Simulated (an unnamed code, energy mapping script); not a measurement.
# Spin model of Mn3Si from collinear orders

How strongly do the moments of Mn3Si couple under LDA? The plan is to run several orders and fit a Heisenberg model.

Method: LDA; plane waves, collinear spin, no spin–orbit coupling, in the unnamed code.

In doubt: warnings of the run leave room for a lower electronic state (step 3), so energies may not be the lowest and differences between runs may mislead.

### Step 1. The structure

Symmetry: Fm-3m, No. 225, cubic system. The conventional cell has a = 5.722 Å, b = 5.722 Å, c = 5.722 Å, α = 90.00°, β = 90.00°, γ = 90.00°. Mn has 8 Mn at 2.48 Å and 6 Si at 2.86 Å nearest. Nearest to Mn lie 4 Si at 2.48 Å and 4 Mn at 2.48 Å. Nearest to Si lie 14 Mn at 2.48 to 2.86 Å. Farther neighbours are not listed.

No correction acts on the open shell here, which makes this the cheap baseline.

### Step 2. Run 1 (parallel; cell A, 4 atoms)

Each cell gets its own parallel run on the same mesh, so that most of the mesh error cancels in the differences.

input.yaml

```yaml
crystal:
  lattice:
    - [0.0, 2.861, 2.861]
    - [2.861, 0.0, 2.861]
    - [2.861, 2.861, 0.0]
  atoms:
    - { symbol: Mn, position: [0.5, 0.5, 0.5], spin: 3.5 }
    - { symbol: Mn, position: [0.25, 0.25, 0.25], spin: 3.5 }
    - { symbol: Mn, position: [0.75, 0.75, 0.75], spin: 3.5 }
    - { symbol: Si, position: [0.0, 0.0, 0.0] }
magnetization:
  spin_polarized: true
kpoints:
  mp_grid: { grid: [12, 12, 12] }
hamiltonian:
  xc: lda
scf:
  occupations: { method: fermi_dirac, width: 0.1 }
output:
  eigenvalues: true
```

The run is started by

```
> dft run input.yaml --threads 4 --pin off --max-ram 8192MiB --backend cpu --events-out ev --progress --plain --runs-dir out
```

Numbers of over 12 decimals in the logs are rounded to 6 here.

Log:

```text
Engine: dft, aarch64-unknown-linux-gnu
Pseudopotentials: kind: paw
Pseudopotential: Mn, paw, valence charge 15, recommended cutoff 420 eV (normal), Mn.paw
Pseudopotential: Si, paw, valence charge 4, recommended cutoff 420 eV (normal), Si.paw
Functional definition: SPW92
  exchange = slater_x
  correlation = pw_c
Crystal: 4 atoms, lattice volume = 46.836 Å³
Basis set: ecut = 420 eV, 941 PW (Γ)
Bands: 36, of which v1, the nominal top of the filled ones, is band 25 counted from 1 (24 counted from 0)
Symmetry: 48 space group operations
Space group: Fm-3m (ITA 225), of the structure as read, at distance tolerance 3.6e-5 Å
Magnetic group: BNS 225.116 (UNI 1618), of the structure as read, at distance tolerance 3.6e-5 Å
k-points: 72 of 1728
Non-local potential: Mn, projectors of the file, l = 0: 3, l = 1: 2, l = 2: 3, l = 3: 1
Non-local potential: Si, projectors of the file, l = 0: 2, l = 1: 2, l = 2: 2
PAW form: soft (Blöchl's): semilocal exchange-correlation on the pseudo side does not see the compensation charge
PAW frozen core: Mn, regenerated for the run's functional, and the local potential with it (the file was generated under x = pbe(κ = 0.804, μ = 0.219515), c = pbe(β = 0.066725))
PAW frozen core: Si, regenerated for the run's functional, and the local potential with it (the file was generated under x = pbe(κ = 0.804, μ = 0.219515), c = pbe(β = 0.066725))
PAW one-centre angular grid: Mn, 590 points (default); XC on 64 Gauss nodes
PAW one-centre angular grid: Si, 110 points (default); XC on 64 Gauss nodes
Initial density: superposition of atomic densities (chi_scale 0.1, normalization cell)
Starting moments: Σ|m| = 10.5 μB on 3 of 4 sites
Initial wavefunctions: pseudopotential atomic-orbital guess
Functional: x = slater, c = lda
SCF iter   1: F=—  HF=-12137.903487 eV  |F-HF|=—  |Δ(HF+E_count)|=         —  Δρ=3.09e-1 (↑3.09e-1 ↓1.87e-1)  dr2=6.71e0  dr2_m=2.59e1  M=2.169 μB ∫|m|=2.264 μB  β_m=0.30  ethr=3.10e-3  ⟨swp⟩=5.3  Hψ=18197  notcnv=0  defer=5
Mixer restart at iter 1: flushing history
preconditioner: auto → Kerker (q_TF=auto, 2.749 Å⁻¹)  [metal: Δε(μ)=0.009 eV  Ē_g=7.255 eV  σ=0.100 eV  W_gap=0.02  n_scr=14 (ndim 8)  ℏωp=27.1 eV  f_vac=0.000  D(μ)=3.78/eV (n_scr^D=58)]
spin=Collinear: Kerker preconditioning applied to the charge; magnetization (m = ρ↑ − ρ↓) channel mixes plain (no charge-response kernel on spin).
SCF iter   2: F=—  HF=-12132.588754 eV  |F-HF|=—  |Δ(HF+E_count)|=    5.31e0  Δρ=1.77e-1 (↑1.77e-1 ↓1.52e-1)  dr2=5.82e-1  dr2_m=1.15e1  M=2.475 μB ∫|m|=2.572 μB  β_m=0.54  ethr=3.10e-3  ⟨swp⟩=3.1  Hψ=10829  notcnv=0  defer=171
SCF iter   3: F=—  HF=-12133.522370 eV  |F-HF|=—  |Δ(HF+E_count)|=   9.34e-1  Δρ=6.59e-2 (↑6.59e-2 ↓5.38e-2)  dr2=1.33e-1  dr2_m=1.51e0  M=1.990 μB ∫|m|=2.132 μB  β_m=0.64  ethr=1.19e-3  ⟨swp⟩=3.0  Hψ=9801  notcnv=0  defer=171
SCF iter   4: F=—  HF=-12133.651643 eV  |F-HF|=—  |Δ(HF+E_count)|=   1.29e-1  Δρ=4.12e-2 (↑2.82e-2 ↓4.12e-2)  dr2=2.07e-1  dr2_m=4.95e-1  M=1.318 μB ∫|m|=3.168 μB  β_m=0.82  ethr=2.72e-4  ⟨swp⟩=2.0  Hψ=9899  notcnv=0  defer=178
SCF iter   5: F=—  HF=-12133.458315 eV  |F-HF|=—  |Δ(HF+E_count)|=   1.93e-1  Δρ=2.83e-2 (↑1.50e-2 ↓2.83e-2)  dr2=1.60e-1  dr2_m=1.72e-1  M=1.118 μB ∫|m|=3.869 μB  β_m=0.81  ethr=2.72e-4  ⟨swp⟩=2.6  Hψ=10245  notcnv=0  defer=179
SCF iter   6: F=—  HF=-12133.546114 eV  |F-HF|=—  |Δ(HF+E_count)|=   8.78e-2  Δρ=9.54e-3 (↑9.54e-3 ↓7.69e-3)  dr2=6.85e-2  dr2_m=1.18e-2  M=1.142 μB ∫|m|=3.612 μB  β_m=0.66  ethr=2.72e-4  ⟨swp⟩=2.3  Hψ=9678  notcnv=0  defer=180
SCF iter   7: F=—  HF=-12133.549355 eV  |F-HF|=—  |Δ(HF+E_count)|=   3.24e-3  Δρ=8.87e-3 (↑8.47e-3 ↓8.87e-3)  dr2=1.54e-3  dr2_m=3.19e-2  M=1.173 μB ∫|m|=3.619 μB  β_m=0.68  ethr=1.40e-4  ⟨swp⟩=2.0  Hψ=8495  notcnv=0  defer=180
SCF iter   8: F=—  HF=-12133.548108 eV  |F-HF|=—  |Δ(HF+E_count)|=   1.25e-3  Δρ=6.85e-3 (↑5.92e-3 ↓6.85e-3)  dr2=5.37e-4  dr2_m=1.74e-2  M=1.158 μB ∫|m|=3.695 μB  β_m=0.84  ethr=3.14e-6  ⟨swp⟩=2.5  Hψ=8753  notcnv=0  defer=180
SCF iter   9: F=—  HF=-12133.546016 eV  |F-HF|=—  |Δ(HF+E_count)|=   2.09e-3  Δρ=2.08e-3 (↑1.64e-3 ↓2.08e-3)  dr2=9.57e-5  dr2_m=1.48e-3  M=1.142 μB ∫|m|=3.749 μB  β_m=0.92  ethr=1.10e-6  ⟨swp⟩=2.1  Hψ=7681  notcnv=0  defer=180
SCF iter  10: F=—  HF=-12133.545843 eV  |F-HF|=—  |Δ(HF+E_count)|=   1.73e-4  Δρ=2.27e-4 (↑2.27e-4 ↓2.16e-4)  dr2=5.74e-5  dr2_m=8.75e-6  M=1.137 μB ∫|m|=3.766 μB  β_m=0.94  ethr=1.95e-7  ⟨swp⟩=2.4  Hψ=8333  notcnv=0  defer=179
SCF iter  11: F=—  HF=-12133.545836 eV  |F-HF|=—  |Δ(HF+E_count)|=   6.91e-6  Δρ=1.27e-4 (↑1.27e-4 ↓4.32e-5)  dr2=4.39e-6  dr2_m=2.67e-6  M=1.137 μB ∫|m|=3.770 μB  β_m=0.97  ethr=1.17e-7  ⟨swp⟩=1.9  Hψ=6182  notcnv=0  defer=179
SCF iter  12: F=—  HF=-12133.545838 eV  |F-HF|=—  |Δ(HF+E_count)|=   1.37e-6  Δρ=7.37e-5 (↑7.37e-5 ↓9.42e-6)  dr2=3.00e-6  dr2_m=4.96e-7  M=1.137 μB ∫|m|=3.771 μB  β_m=0.98  ethr=8.97e-9  ⟨swp⟩=1.3  Hψ=5292  notcnv=0  defer=179
SCF iter  13: F=—  HF=-12133.545838 eV  |F-HF|=—  |Δ(HF+E_count)|=   1.28e-7  Δρ=1.26e-5 (↑9.32e-6 ↓1.26e-5)  dr2=2.24e-7  dr2_m=2.79e-9  M=1.137 μB ∫|m|=3.770 μB  β_m=0.86  ethr=6.11e-9  ⟨swp⟩=1.9  Hψ=5634  notcnv=0  defer=179
SCF iter  14: F=—  HF=-12133.545838 eV  |F-HF|=—  |Δ(HF+E_count)|=   1.50e-8  Δρ=2.85e-6 (↑2.59e-6 ↓2.85e-6)  dr2=4.79e-9  dr2_m=1.36e-9  M=1.137 μB ∫|m|=3.770 μB  β_m=0.93  ethr=4.58e-10  ⟨swp⟩=2.2  Hψ=6935  notcnv=0  defer=179
SCF iter  15: F=-12133.545838 eV  HF=-12133.545838 eV  |F-HF|=5.92e-9  |Δ(HF+E_count)|=  4.78e-10  Δρ=1.86e-6 (↑1.86e-6 ↓1.35e-6)  dr2=5.82e-9  dr2_m=4.49e-11  M=1.137 μB ∫|m|=3.770 μB  ethr=9.78e-12  ⟨swp⟩=6.3  Hψ=17930  notcnv=0
SCF 1 converged in 15 iterations: F = -12133.545838 eV  dr2 = 5.82e-9
  greatest PAW one-centre occupation: 1.001 electrons in one spin orbital (limit 2), on the Mn atom at site 0 (counted from 0), in its partial waves of l = 1
SCF converged after 15 iterations
Magnetization: 1.1366 μB (25.0683 up, 23.9317 down)
Absolute magnetization: 3.7705 μB (∫|ρ↑−ρ↓|, with the PAW one-centre terms)
Spin contamination: 1.0010 ħ² per cell (⟨S²⟩ above its minimum at these occupations)
Per-site moments (μB) at R_I (Å): [(2.295332, 1.022051), (-0.618499, 1.022051), (-0.618499, 1.022051), (0.029680, 1.022051)]
Free energy (F): -12133.545838 eV
Harris-Foulkes:  -12133.545838 eV  (|F-HF|=5.92e-9)
Internal energy: -12133.417813 eV  (E = F + TS)
E sigma→0 (E₀):  -12133.481825 eV
Entropy (-TS):   -0.128025 eV (-32.006 meV/atom)
Fermi energy:    16.860791 eV
--- Per-component energies (eV) ---
  E_band       = -569.179978
  E_kinetic    = 968.024183
  E_local      = -5754.363167  (includes V_loc(G=0)·N_el)
  E_nonlocal   = 756.075152
  E_hartree    = 2422.782890
  E_xc         = -399.335353
  E_vxc        = -490.679600  (∫ρ·V_xc dr)
  E_paw        = -4209.570252  (= ΣΔE_a)
  E_vpaw       = -893.803325  (= ΣTr[D̂ρ^β])
  E_aug_tail   = -0.000023  (compensation charges beyond the density's cutoff)
  E_ewald      = -5918.267432
  E_core_change = 1.236190  (= ΣΔE_core)
  E_smearing   = -0.128025  (= −TS)
  E_closure    = -0.000000  (closes the sum)
  Σ components = -12133.545838   (vs F -12133.545838, Δ=0.00e0)
--- Band table (eV; the first three rows and the last of 144) ---
  k-point 0 ↑: bands = [... 21 lower, 16.8491, 16.8491, 17.5190, 17.5190, 17.5190, 18.0980, 18.0980, 20.2409, ... 7 higher]
  k-point 1 ↑: bands = [... 21 lower, 16.8342, 16.8342, 17.3858, 17.4377, 17.4377, 18.0845, 18.0845, 20.2831, ... 7 higher]
  k-point 2 ↑: bands = [... 21 lower, 16.7882, 16.7882, 17.1122, 17.2381, 17.2381, 18.0188, 18.0188, 20.2399, ... 7 higher]
  k-point 71 ↓: bands = [... 21 lower, 15.5023, 16.0358, 16.2950, 17.7886, 17.7886, 18.0022, 18.0022, 18.0292, ... 7 higher]
```

Wall time 7.5 s (4 threads of Arm Neoverse V1, shared host); peak memory 0.51 GiB.

Spin moment in the sphere by atom:

| atom | spin moment in the sphere (μB) |
| --- | --- |
| Mn1 | 2.30 |
| Mn2 | -0.62 |
| Mn3 | -0.62 |
| Si4 | 0.03 |

The run ends ferrimagnetic, not as typed: a moment turned or collapsed in the SCF or in the program's search for a lower state.

### Step 3. Run 2 (parallel; cell B, 8 atoms)

A new cell needs its own zero of energy.

input.yaml

```yaml
crystal:
  lattice:
    - [0.0, -2.861, -2.861]
    - [-2.861, 0.0, -2.861]
    - [2.861, 2.861, -5.722]
  atoms:
    - { symbol: Mn, position: [0.75, 0.75, 0.75], spin: 3.5 }
    - { symbol: Mn, position: [0.25, 0.25, 0.25], spin: 3.5 }
    - { symbol: Mn, position: [0.125, 0.125, 0.625], spin: 3.5 }
    - { symbol: Mn, position: [0.625, 0.625, 0.125], spin: 3.5 }
    - { symbol: Mn, position: [0.375, 0.375, 0.875], spin: 3.5 }
    - { symbol: Mn, position: [0.875, 0.875, 0.375], spin: 3.5 }
    - { symbol: Si, position: [0.5, 0.5, 0.5] }
    - { symbol: Si, position: [0.0, 0.0, 0.0] }
magnetization:
  spin_polarized: true
kpoints:
  mp_grid: { grid: [11, 11, 11] }
hamiltonian:
  xc: lda
scf:
  occupations: { method: fermi_dirac, width: 0.1 }
output:
  eigenvalues: true
```

Log:

```text
[...]
Crystal: 8 atoms, lattice volume = 93.673 Å³
Basis set: ecut = 420 eV, 1853 PW (Γ)
Bands: 72, of which v1, the nominal top of the filled ones, is band 49 counted from 1 (48 counted from 0)
Symmetry: 24 space group operations
[...]
k-points: 146 of 1331
[...]
Starting moments: Σ|m| = 21 μB on 6 of 8 sites
[...]
SCF iter   1: F=—  HF=-24275.829574 eV  |F-HF|=—  |Δ(HF+E_count)|=         —  Δρ=3.09e-1 (↑3.09e-1 ↓1.87e-1)  dr2=1.35e1  dr2_m=5.17e1  M=4.347 μB ∫|m|=4.534 μB  β_m=0.30  ethr=3.10e-3  ⟨swp⟩=5.7  Hψ=73483  notcnv=0  defer=131
[...]
SCF iter  15: F=-24267.091691 eV  HF=-24267.091691 eV  |F-HF|=5.25e-9  |Δ(HF+E_count)|=  9.09e-11  Δρ=1.45e-6 (↑1.45e-6 ↓7.09e-7)  dr2=5.30e-9  dr2_m=1.30e-10  M=2.274 μB ∫|m|=7.539 μB  ethr=1.01e-11  ⟨swp⟩=7.0  Hψ=80266  notcnv=0
SCF 1 converged in 15 iterations: F = -24267.091691 eV  dr2 = 5.30e-9
[...]
WARN: an SCF from antiferromagnetic starting moments (-3.50, 3.50, 3.50, -3.50, 3.50, -3.50, 0.00, 0.00 Bohr magnetons, atom by atom) was not made, by what the run has read of turns of its moments that order reads lower: the deck asks for what bars it, or types moments that do (magnetization.spin_polarized, in the input reference, names some of the keys), or the run goes by scf.lower_state_search: light, the default, which as a rule tries one only behind a close that has lost an order of both signs, or on which an open d or half-filled 4f shell of a PAW file has lost a moment that was set nearer to Hund's than to what is left; [rest of the remark cut]
SCF converged after 15 iterations
Magnetization: 2.2738 μB (50.1369 up, 47.8631 down)
Absolute magnetization: 7.5390 μB (∫|ρ↑−ρ↓|, with the PAW one-centre terms)
[...]
Per-site moments (μB) at R_I (Å): [(2.295086, 1.022051), (2.295086, 1.022051), (-0.618215, 1.022051), (-0.618215, 1.022051), (-0.618215, 1.022051), (-0.618215, 1.022051), (0.029678, 1.022051), (0.029678, 1.022051)]
Free energy (F): -24267.091691 eV
[...]
Internal energy: -24266.835517 eV  (E = F + TS)
E sigma→0 (E₀):  -24266.963604 eV
Entropy (-TS):   -0.256175 eV (-32.022 meV/atom)
Fermi energy:    16.860561 eV
[...]
--- Band table (eV; the first three rows and the last of 292) ---
  k-point 0 ↑: bands = [... 45 lower, 16.6959, 16.6959, 16.8490, 16.8490, 17.3989, 17.3989, 17.5188, 17.5188, ... 19 higher]
  k-point 1 ↑: bands = [... 45 lower, 16.7153, 16.7153, 16.8446, 16.8446, 17.4236, 17.4236, 17.4764, 17.4937, ... 19 higher]
  k-point 2 ↑: bands = [... 45 lower, 16.7614, 16.7614, 16.8313, 16.8313, 17.3632, 17.4231, 17.4231, 17.4935, ... 19 higher]
  k-point 145 ↓: bands = [... 45 lower, 15.9127, 16.1635, 16.1887, 17.6724, 17.6747, 17.7674, 17.8012, 17.9692, ... 19 higher]
```

Run time: 60 s. Hardware: 4 threads; peak memory 1.5 GiB; 3.8 min of CPU time.

Spin moment in the sphere by atom:

| atom | spin moment in the sphere (μB) |
| --- | --- |
| Mn1 | 2.30 |
| Mn2 | 2.30 |
| Mn3 | -0.62 |
| Mn4 | -0.62 |
| Mn5 | -0.62 |
| Mn6 | -0.62 |
| Si7 | 0.03 |
| Si8 | 0.03 |

The run ends ferrimagnetic, not as typed: a moment turned or collapsed in the SCF or in the program's search for a lower state.

### Step 4. From energies to couplings

Each energy difference is a sum of couplings weighted by the pairs that the order reverses. A few near shells are fitted to the differences by least squares. Energies are those extrapolated to zero occupation width, not the free energies F.

Energies from the parallel order of the same cell:

| order | atoms | energy (meV a magnetic atom) | moments (μB) | moments kept as typed |
| --- | --- | --- | --- | --- |
| parallel in cell A (typed; ended ferrimagnetic) | 4 | - | 0.62 to 2.30 | no |
| parallel in cell B (typed; ended ferrimagnetic) | 8 | - | 0.62 to 2.30 | no |

No pair of orders in one cell converged with its signs kept, so no coupling can be fitted.

### Step 5. Outcome

```yaml
couplings: not obtained
```

Only parallel starts were run, since none kept its moments as typed; they end ferrimagnetic.

[Logs and program files are shortened in this print: banners, set-up blocks, solver, clock and traceback lines can be left out without a mark of their own.]

[Logs are printed without paths, hosts, clocks, repeated set-up lines and the standing remarks that a program may print on its own settings, such as how far it seeks lower states.]

[Hosts, paths, dates, database ids (printed as entryN), source tags and the programs' standing remarks are cut or masked in the printed files.]

[Where a cell is said to come from a database of computed structures, the database is the Materials Project.]
